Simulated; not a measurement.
Records of electronic-structure calculations.

```cif
data_tls
_symmetry_space_group_name_H-M 'Pm-3m'
_symmetry_Int_Tables_number 221
_cell_length_a 3.4754
_cell_length_b 3.4754
_cell_length_c 3.4754
_cell_angle_alpha 90.000
_cell_angle_beta 90.000
_cell_angle_gamma 90.000
_cell_volume 41.98
loop_
_atom_site_label
_atom_site_type_symbol
_atom_site_symmetry_multiplicity
_atom_site_Wyckoff_symbol
_atom_site_fract_x
_atom_site_fract_y
_atom_site_fract_z
_atom_site_occupancy
Tl1 Tl 1 b 0.50000 0.50000 0.50000 1
S1 S 1 a 0.00000 0.00000 0.00000 1
_calc_subject 'TlS (Pm-3m): phonons and vibrational spectra'
_calc_method 'DFT LDA, scalar-relativistic, plane waves, norm-conserving pseudopotentials'
_calc_program 'unnamed code'
_calc_settings_of_one_run 'cutoff 843.553 eV, 12×12×12 k-mesh, 4×4×4 q-mesh, Methfessel-Paxton occupations, smearing width 0.15 eV'
_calc_cost '5 runs, 6.5 min in all on 4 threads of Arm Neoverse V2, shared host (the runs of this entry)'
_calc_notes 'The program’s warnings: eigensolver not converged and vibrations at or below zero. With no gap, or one that is small against the smearing, the frequencies hang on the k mesh and the smearing, most of all near Kohn anomalies. The phonon runs are without spin polarisation, although the cell has an odd electron count. Spin-orbit coupling is left out, which can matter for the heavy elements here. A phonon run warned that its eigensolver left some bands unconverged in a pass. These are harmonic frequencies at zero temperature: anharmonic shifts, linewidths and thermal expansion are left out.'
_calc_space_group_after_relaxation_within_0p01_a 'Pm-3m'
_calc_volume_per_atom '21.0 Å³'
_calc_electronic_character 'no gap on this mesh'
_calc_highest_optical_mode_at_the_zone_centre_no_lo_to_term '64.5 cm⁻¹'
_calc_lowest_optical_zone_centre_mode '64.5 cm⁻¹'
_calc_lowest_mode_on_the_q_mesh_acoustic_modes_at_gamma_apart '-130 cm⁻¹'
_calc_highest_frequency_on_the_path_or_at_a_solved_wavevector '196 cm⁻¹'
_calc_imaginary_modes_on_the_4x4x4_q_mesh 'yes'
```

[Logs are printed without paths, hosts, clocks, repeated set-up lines and the standing remarks that a program may print on its own settings, such as how far it seeks lower states.]

[Hosts, paths, dates, database ids (printed as entryN), source tags and the programs' standing remarks are cut or masked in the printed files.]
